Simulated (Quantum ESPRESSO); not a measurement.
# Near-edge structure at the Be K edge of BeS (F-43m)

What does one-electron theory with a core hole give for the Be K edge of BeS (F-43m)?

Main program and level: Quantum ESPRESSO 7.5; X-ray absorption near-edge structure, plane-wave PAW PBEsol, one-electron final states by a Lanczos continued fraction.

The database entry behind the starting cell differs from later determinations by our own check (0.1 to 0.3 % short, probably kX units), so it need not match the best structure at ambient conditions.

### Step 1. Starting point

Symmetry: F-43m, No. 216, cubic system. Conventional cell: a = 4.850 Å, b = 4.850 Å, c = 4.850 Å, α = 90.00°, β = 90.00°, γ = 90.00°. Nearest to S lie 4 Be at 2.10 Å. Nearest to Be lie 4 S at 2.10 Å. Farther neighbours and most contacts between anions are not listed.

### Step 2. Ground state of the crystal

The ground state comes first: it tells whether the system has a gap, which decides how the excited electron is treated.

The PAW data sets are made with ld1.x, with reconstruction data.

scf.in reads:

```
&control
   calculation='scf', prefix='x', pseudo_dir='../pp', outdir='tmp', tprnfor=.true.
/
&system
   ibrav=0, nat=2, ntyp=2, nbnd=8
   ecutwfc=40, ecutrho=220
   occupations='smearing', smearing='mv', degauss=0.015
/
&electrons
   conv_thr=2.0e-08, electron_maxstep=120
   mixing_beta=0.5
/
ATOMIC_SPECIES
S 1.0 S.pbesol-nl-kjpaw.UPF
Be3 1.0 Be.pbesol-n-kjpaw.UPF
CELL_PARAMETERS angstrom
  0.00000000 2.42500000 2.42500000
  2.42500000 0.00000000 2.42500000
  2.42500000 2.42500000 0.00000000
ATOMIC_POSITIONS crystal
S    0.75000000 0.75000000 0.75000000
Be3  0.00000000 0.00000000 0.00000000
K_POINTS automatic
9 9 9 0 0 0
```

Run with:

```bash
OMP_NUM_THREADS=1 mpirun --oversubscribe --bind-to none -np 4 pw.x -nk 4 -in scf.in > scf.out
```

Output:

```text
     [... banner and references ...]
using ibrav=0 with symmetry is DISCOURAGED, use correct ibrav instead

     G-vector sticks info
     --------------------

     Using Slab Decomposition

     bravais-lattice index     =            0
     lattice parameter (alat)  =       6.4808  a.u.
     unit-cell volume          =     192.4695 (a.u.)^3
     number of atoms/cell      =            2
     number of atomic types    =            2
     number of electrons       =         8.00
     number of Kohn-Sham states=            8
     kinetic-energy cutoff     =      40.0000  Ry
     charge density cutoff     =     220.0000  Ry
     scf convergence threshold =      2.0E-08
     mixing beta               =       0.5000
     number of iterations used =            8  plain     mixing
     Exchange-correlation= SLA  PW   PSX  PSC
                           (   1   4  10   8   0   0   0)

     celldm(1)=   6.480755  celldm(2)=   0.000000  celldm(3)=   0.000000
     celldm(4)=   0.000000  celldm(5)=   0.000000  celldm(6)=   0.000000

     crystal axes: (cart. coord. in units of alat)
               a(1) = (   0.000000   0.707107   0.707107 )
               a(2) = (   0.707107   0.000000   0.707107 )
               a(3) = (   0.707107   0.707107   0.000000 )

     reciprocal axes: (cart. coord. in units 2 pi/alat)
               b(1) = ( -0.707107  0.707107  0.707107 )
               b(2) = (  0.707107 -0.707107  0.707107 )
               b(3) = (  0.707107  0.707107 -0.707107 )

     ../pp/S.pbesol-nl-kjpaw.UPF
     Pseudo is Projector augmented-wave + core cor, Zval =  6.0
     Shape of augmentation charge: PSQ
     Using radial grid of 1151 points,  4 beta functions with:
                l(1) =   0
                l(2) =   0
                l(3) =   1
                l(4) =   1
     Q(r) pseudized with 0 coefficients

     PseudoPot. #2 for Be:     Pseudo is Projector augmented-wave + core cor, Zval =  2.0

     atomic species   valence    mass     pseudopotential
     S                 6.00     1.00000     S ( 1.00)
     Be3               2.00     1.00000     Be( 1.00)

     24 Sym. Ops. (no inversion) found

   Cartesian axes

     site n.     atom                  positions (alat units)
         1        S      tau(   1) = (   1.0606602   1.0606602   1.0606602  )
         2        Be3    tau(   2) = (   0.0000000   0.0000000   0.0000000  )

     number of k points=    35  Marzari-Vanderbilt smearing, width (Ry)=  0.0150
                       cart. coord. in units 2pi/alat
        k(    1) = (   0.0000000   0.0000000   0.0000000), wk =   0.0027435
        k(    2) = (   0.0785674   0.0785674  -0.0785674), wk =   0.0219479
        k(    3) = (   0.1571348   0.1571348  -0.1571348), wk =   0.0219479
        k(    4) = (   0.2357023   0.2357023  -0.2357023), wk =   0.0219479
        k(    5) = (   0.3142697   0.3142697  -0.3142697), wk =   0.0219479
[...]
k(   33) = (  -0.0785674  -0.5499719   0.7071068), wk =   0.0658436
        k(   34) = (  -0.0000000  -0.4714045   0.6285394), wk =   0.0658436
        k(   35) = (  -0.0785674  -0.3928371   0.7071068), wk =   0.0658436

     Dense  grid:    10777 G-vectors     FFT dimensions: (  32,  32,  32)

     Smooth grid:     6615 G-vectors     FFT dimensions: (  27,  27,  27)

     Initial potential from superposition of free atoms

     starting charge       7.9998, renormalised to       8.0000
     Starting wfcs are    8 randomized atomic wfcs
     Checking if some PAW data can be deallocated...

     per-process dynamical memory:    14.8 Mb

     Self-consistent Calculation

     iteration #  1     ecut=    40.00 Ry     beta= 0.50
     Davidson diagonalization with overlap
     ethr =  1.00E-02,  avg # of iterations =  4.9

     Threshold (ethr) on eigenvalues was too large:
     Diagonalizing with lowered threshold

     Davidson diagonalization with overlap
[...]
estimated scf accuracy    <       0.00627346 Ry

     iteration #  3     ecut=    40.00 Ry     beta= 0.50
     Davidson diagonalization with overlap
     ethr =  7.84E-05,  avg # of iterations =  5.2

     total energy              =     -71.78303990 Ry
     estimated scf accuracy    <       0.00015199 Ry

     iteration #  4     ecut=    40.00 Ry     beta= 0.50
     Davidson diagonalization with overlap
     ethr =  1.90E-06,  avg # of iterations =  9.4

     total energy              =     -71.78314524 Ry
     estimated scf accuracy    <       0.00003092 Ry

     iteration #  5     ecut=    40.00 Ry     beta= 0.50
     Davidson diagonalization with overlap
     ethr =  3.86E-07,  avg # of iterations =  2.0

     total energy              =     -71.78314698 Ry
     estimated scf accuracy    <       0.00000913 Ry

     iteration #  6     ecut=    40.00 Ry     beta= 0.50
     Davidson diagonalization with overlap
     ethr =  1.14E-07,  avg # of iterations =  1.4

     total energy              =     -71.78314810 Ry
     estimated scf accuracy    <       0.00000005 Ry

     iteration #  7     ecut=    40.00 Ry     beta= 0.50
     Davidson diagonalization with overlap
     ethr =  6.32E-10,  avg # of iterations =  6.1

     total energy              =     -71.78314850 Ry
     estimated scf accuracy    <       0.00000020 Ry

     iteration #  8     ecut=    40.00 Ry     beta= 0.50
     Davidson diagonalization with overlap
     ethr =  6.32E-10,  avg # of iterations =  2.7

     End of self-consistent calculation

          k = 0.0000 0.0000 0.0000 (   869 PWs)   bands (ev):

    -8.4188   5.2994   5.2994   5.2994  10.9023  10.9023  10.9023  10.9955

          k = 0.0786 0.0786-0.0786 (   845 PWs)   bands (ev):

    -8.2769   4.2936   5.1361   5.1361  10.7955  11.1946  11.1946  12.1160

          k = 0.1571 0.1571-0.1571 (   821 PWs)   bands (ev):

    -7.8769   2.4167   4.7859   4.7859  10.7527  11.7155  11.7155  13.9913

          k = 0.2357 0.2357-0.2357 (   823 PWs)   bands (ev):

    -7.3202   0.6785   4.4616   4.4616  10.7067  11.8810  11.8810  15.5310

          k = 0.3143 0.3143-0.3143 (   820 PWs)   bands (ev):

    -6.8583  -0.4116   4.2792   4.2792  10.6726  11.7926  11.7927  16.2185

          k = 0.1571 0.0000-0.0000 (   833 PWs)   bands (ev):

[...]
k =-0.2357-0.3928 0.3928 (   819 PWs)   bands (ev):

[...]
k =-0.1571-0.3143 0.3143 (   820 PWs)   bands (ev):

[...]
k =-0.0786-0.2357 0.2357 (   826 PWs)   bands (ev):

[...]
k =-0.0000-0.1571 0.1571 (   833 PWs)   bands (ev):

[...]
k =-0.1571-0.4714 0.4714 (   820 PWs)   bands (ev):

[...]
k = 0.3143 0.1571-0.0000 (   836 PWs)   bands (ev):

[...]
k = 0.3928 0.2357-0.0786 (   823 PWs)   bands (ev):

[...]
k = 0.4714 0.1571-0.0000 (   818 PWs)   bands (ev):

[...]
k = 0.0000-0.3143 0.4714 (   824 PWs)   bands (ev):

[...]
k =-0.0786-0.5500 0.7071 (   811 PWs)   bands (ev):

    -6.2993   0.5092   2.2672   2.4087   9.3383  11.0096  15.8392  17.2633

          k =-0.0000-0.4714 0.6285 (   820 PWs)   bands (ev):

    -6.2114   0.7009   1.3965   2.5379  10.0885  12.3113  15.1982  15.7842

          k =-0.0786-0.3928 0.7071 (   822 PWs)   bands (ev):

    -6.2342   0.8182   1.4704   2.2235  11.4243  12.7461  13.5733  15.1654

     the Fermi energy is     6.4785 ev

!    total energy              =     -71.78314853 Ry
     total all-electron energy =      -826.657118 Ry
     estimated scf accuracy    <          6.5E-10 Ry
     smearing contrib. (-TS)   =       0.00000000 Ry
     internal energy E=F+TS    =     -71.78314853 Ry

     The total energy is F=E-TS. E is the sum of the following terms:
     one-electron contribution =       3.35948588 Ry
     hartree contribution      =       2.57193173 Ry
     xc contribution           =      -6.70753488 Ry
     ewald contribution        =     -22.10989090 Ry
     one-center paw contrib.   =     -48.89714035 Ry

     convergence has been achieved in   8 iterations

     Forces acting on atoms (cartesian axes, Ry/au):

     atom    1 type  1   force =     0.00000000   -0.00000000    0.00000000
     atom    2 type  2   force =     0.00000000    0.00000000    0.00000000

     Total force =     0.000000     Total SCF correction =     0.000000

     XML data file, charge density, pseudopotentials, collected wavefunctions

=------------------------------------------------------------------------------=
   JOB DONE.
=------------------------------------------------------------------------------=
```

Elapsed: 2.3 s, on 4 MPI ranks of Intel Xeon 6975P-C (Granite Rapids), shared host; peak memory 0.06 GiB.

Absorbing atoms carry a label of their own (element plus a letter or digit), as the spectrum program needs them as separate species.

The mesh shows a gap of 3.03 eV, so the hole is first treated in a charged cell, without the excited electron.

### Step 3. Spectrum without a core hole, Be atom 2

This cheap baseline ignores the attraction of the hole: it shows the absorber's empty states as they are in the ground state.

The absorber has 4 S at 2.10 Å (tetrahedral, site symmetry -43m).

xspectra.in reads:

```
&input_xspectra
   calculation='xanes_dipole', edge='K'
   prefix='x', outdir='tmp', xiabs=2, xe0=6.8169
   xonly_plot=.false., x_save_file='xanes.sav'
   xniter=3000, xcheck_conv=20, xerror=0.005
   xcoordcrys=.false., xepsilon(1)=1, xepsilon(2)=0, xepsilon(3)=0
/
&plot
   xnepoint=413, xemin=-10, xemax=45, terminator=.true., cut_occ_states=.true.
   xgamma=0.4
/
&pseudos
   filecore='../Be.wfc'
/
&cut_occ
   cut_desmooth=0.1, cut_stepl=0.05, cut_stepu=0.05, cut_ierror=1e-5
/
8 8 8 0 0 0
```

Run with:

```bash
OMP_NUM_THREADS=1 mpirun --oversubscribe --bind-to none -np 4 xspectra.x -nk 4 -in xspectra.in > xspectra.out
```

Output:

```text
     [... banner and references ...]
Reading input_file

     calculation: xanes_dipole

     xepsilon  [cartesian coordinates]:   1.000000   0.000000   0.000000

     xonly_plot: FALSE
        => complete calculation: Lanczos + spectrum plot

     filecore (core-wavefunction file): ../Be.wfc

     main plot parameters:
        cut_occ_states: TRUE
        gamma_mode:  constant
        -> using xgamma [eV]:  0.40
        xemin [eV]: -10.00
        xemax [eV]:  45.00
        xnepoint:  413
        xe0 [eV]:   6.816900 (energy zero read in input file)

[...]
Results of STEP 1 successfully written in x_save_file
     x_save_file name:
     ->  xanes.sav
     x_save_file version:  2

     ... End STEP 1 ...

     ... Begin STEP 2 ...

     The spectrum is calculated using the following parameters:
        xe0 [eV]:    6.8169
        the occupied states are elimintate from the spectrum
        xemin [eV]: -10.00
        xemax [eV]:  45.00
        xnepoint:  413
        constant broadening parameter [eV]:    0.400
        Core level energy [eV]:  -111.5
         (from electron binding energy of neutral atoms in X-ray data booklet)

     Cross-section successfully written in xanes.dat

     ... End STEP 2 ...

                                END JOB XSpectra
```

The job ended after 8.3 s (4 MPI ranks; peak memory 0.08 GiB; 32 s of CPU time).

The Be K spectrum, Be atom 2, no core hole (energy from the lowest empty level; intensity scaled to a mean of 1 over the first 20 eV; the points at xe0, where the cut of filled states can leave a spike, are interpolated):

| E (eV) | intensity |
| --- | --- |
| -2.0 | 0.04 |
| -1.0 | 0.05 |
| 0.0 | 0.12 |
| 1.0 | 0.29 |
| 2.0 | 0.68 |
| 3.0 | 1.14 |
| 4.0 | 1.25 |
| 5.0 | 0.84 |
| 6.0 | 1.25 |
| 7.0 | 0.63 |
| 8.0 | 1.20 |
| 9.0 | 0.83 |
| 10.0 | 0.66 |
| 11.0 | 1.07 |
| 12.0 | 1.34 |
| 13.0 | 1.28 |
| 14.0 | 1.22 |
| 15.0 | 1.13 |
| 16.0 | 1.07 |
| 17.0 | 1.23 |
| 18.0 | 0.86 |
| 19.0 | 1.00 |
| 20.0 | 1.08 |
| 21.0 | 0.79 |
| 22.0 | 0.63 |
| 23.0 | 0.78 |
| 24.0 | 0.70 |
| 25.0 | 0.76 |
| 26.0 | 0.95 |
| 27.0 | 1.18 |
| 28.0 | 1.03 |
| 29.0 | 0.74 |
| 30.0 | 0.87 |
| 31.0 | 1.18 |
| 32.0 | 1.43 |

Main maxima below 24 eV (height): 3.7 eV (1.36), 6.0 eV (1.25), 12.1 eV (1.37), 13.3 eV (1.52), 14.5 eV (1.55) and 17.2 eV (1.27). A K edge sees empty p states on the absorber.

### Step 4. Another broadening

The final state's lifetime shortens with energy, so measured features broaden above the edge; the saved Lanczos coefficients are redrawn with a width that grows.

xspectra_plot.in reads:

```
&input_xspectra
   calculation='xanes_dipole', edge='K'
   prefix='x', outdir='tmp', xiabs=2, xe0=6.8169
   xonly_plot=.true., x_save_file='xanes.sav'
   xniter=3000, xcheck_conv=20, xerror=0.005
   xcoordcrys=.false., xepsilon(1)=1, xepsilon(2)=0, xepsilon(3)=0
/
&plot
   xnepoint=413, xemin=-10, xemax=45, terminator=.true., cut_occ_states=.true.
   gamma_mode='variable', gamma_energy(1)=4, gamma_energy(2)=25, gamma_value(1)=0.3, gamma_value(2)=2.5
/
&pseudos
   filecore='../Be.wfc'
/
&cut_occ
   cut_desmooth=0.1, cut_stepl=0.05, cut_stepu=0.05, cut_ierror=1e-5
/
8 8 8 0 0 0
```

Run with:

```bash
OMP_NUM_THREADS=1 xspectra.x -in xspectra_plot.in > xspectra_plot.out
```

Output:

```text
     [... banner and references ...]
Reading input_file
     -------------------------------------------------------------------------

     calculation: xanes_dipole

     xonly_plot: TRUE
        => only the spectrum plot

     main plot parameters:
        cut_occ_states: TRUE
        gamma_mode:  variable
        -> first, constant up to point ( 4.00, 0.30) [eV]
        -> then, linear up to point (25.00, 2.50) [eV]
        -> finally, constant up to xemax
        xemin [eV]: -10.00
        xemax [eV]:  45.00
        xnepoint:  413
[...]
xemin [eV]: -10.00
        xemax [eV]:  45.00
        xnepoint:  413
        energy-dependent broadening parameter:
         -> first, constant up to point ( 4.00, 0.30) [eV]
         -> then, linear up to point (25.00, 2.50) [eV]
         -> finally, constant up to xemax
        Core level energy [eV]:  -111.5
         (from electron binding energy of neutral atoms in X-ray data booklet)

     Cross-section successfully written in xanes.dat

     -------------------------------------------------------------------------
                                END JOB XSpectra
     -------------------------------------------------------------------------
[key lines of the parts left out:]
Fermi level [eV]:   5.2994
```

Wall time 4 s (1 MPI rank); peak memory 0.06 GiB.

With a Lorentzian half width 0.3 eV up to 4 eV, rising linearly to 2.5 eV at 25 eV (counted from xe0, 1.5 eV below the zero used here), the maxima are 2.9 eV (1.23), 3.7 eV (1.40), 5.8 eV (1.14), 8.1 eV (1.06) and 13.4 eV (1.23).

### Step 5. Supercell without a hole, the energy reference

The photon energy needs a difference of total energies, so the cell and mesh of the coming hole run are first run without a hole.

scf.in reads:

```
&control
   calculation='scf', prefix='x', pseudo_dir='../pp', outdir='tmp', tprnfor=.true.
/
&system
   ibrav=0, nat=12, ntyp=2, nbnd=28
   ecutwfc=40, ecutrho=220
   occupations='fixed'
/
&electrons
   conv_thr=1.2e-07, electron_maxstep=120
   mixing_beta=0.5
/
ATOMIC_SPECIES
S 1.0 S.pbesol-nl-kjpaw.UPF
Be 1.0 Be.pbesol-n-kjpaw.UPF
CELL_PARAMETERS angstrom
  2.42500000 4.85000000 2.42500000
  2.42500000 -4.85000000 2.42500000
  2.42500000 -2.42500000 -4.85000000
ATOMIC_POSITIONS crystal
S    0.12500000 0.37500000 0.00000000
S    0.79166667 0.37500000 0.33333333
S    0.62500000 0.87500000 0.00000000
S    0.45833333 0.37500000 0.66666667
S    0.29166667 0.87500000 0.33333333
S    0.95833333 0.87500000 0.66666667
Be   0.00000000 0.00000000 0.00000000
Be   0.66666667 0.00000000 0.33333333
Be   0.50000000 0.50000000 0.00000000
Be   0.33333333 0.00000000 0.66666667
Be   0.16666667 0.50000000 0.33333333
Be   0.83333333 0.50000000 0.66666667
K_POINTS automatic
4 3 4 0 0 0
```

Run with:

```bash
OMP_NUM_THREADS=1 mpirun --oversubscribe --bind-to none -np 4 pw.x -nk 4 -in scf.in > scf.out
```

Output:

```text
     [... banner and references ...]
[banner, memory and clock lines left out]
Found identity + ( -0.3333  0.0000  0.3333) symmetry
     This is a supercell, fractional translations are disabled
     using ibrav=0 with symmetry is DISCOURAGED, use correct ibrav instead

     G-vector sticks info

     bravais-lattice index     =            0
     lattice parameter (alat)  =      11.2250  a.u.
     unit-cell volume          =    1154.8168 (a.u.)^3
     number of atoms/cell      =           12
[...]
atom    2 type  1   force =    -0.00001803    0.00001585   -0.00001637
     atom    3 type  1   force =    -0.00001703    0.00001856   -0.00001703
[...]
atom   11 type  2   force =     0.00001790   -0.00001799    0.00001803
     atom   12 type  2   force =     0.00001803   -0.00001799    0.00001790

     Total force =     0.000108     Total SCF correction =     0.000038
     SCF correction compared to forces is large: reduce conv_thr to get better values

     XML data file, charge density, pseudopotentials, collected wavefunctions
[key lines of the parts left out:]
!    total energy              =    -430.69882709 Ry
convergence has been achieved in  11 iterations
```

The job ended after 15 s (4 MPI ranks; peak memory 0.12 GiB).

Reference energy: -67483.458 eV with the cores included.

[end of part 1 of 4]

[Banner, clock and machine lines of the logs are left out without a mark of their own.]

[Logs are printed without paths, hosts, clocks, repeated set-up lines and the standing remarks that a program may print on its own settings, such as how far it seeks lower states.]

[Hosts, paths, dates, database ids (printed as entryN), source tags and the programs' standing remarks are cut or masked in the printed files.]

[Lists of maxima count a maximum above −3 eV only where it reaches 4 % of the highest in the window and stands out from its surroundings by 2 % of it (1.5 % where it reaches 55 %); shoulders and weaker maxima are passed over, and of the rest the first, up to two pre-edge ones and the few strongest are named.]
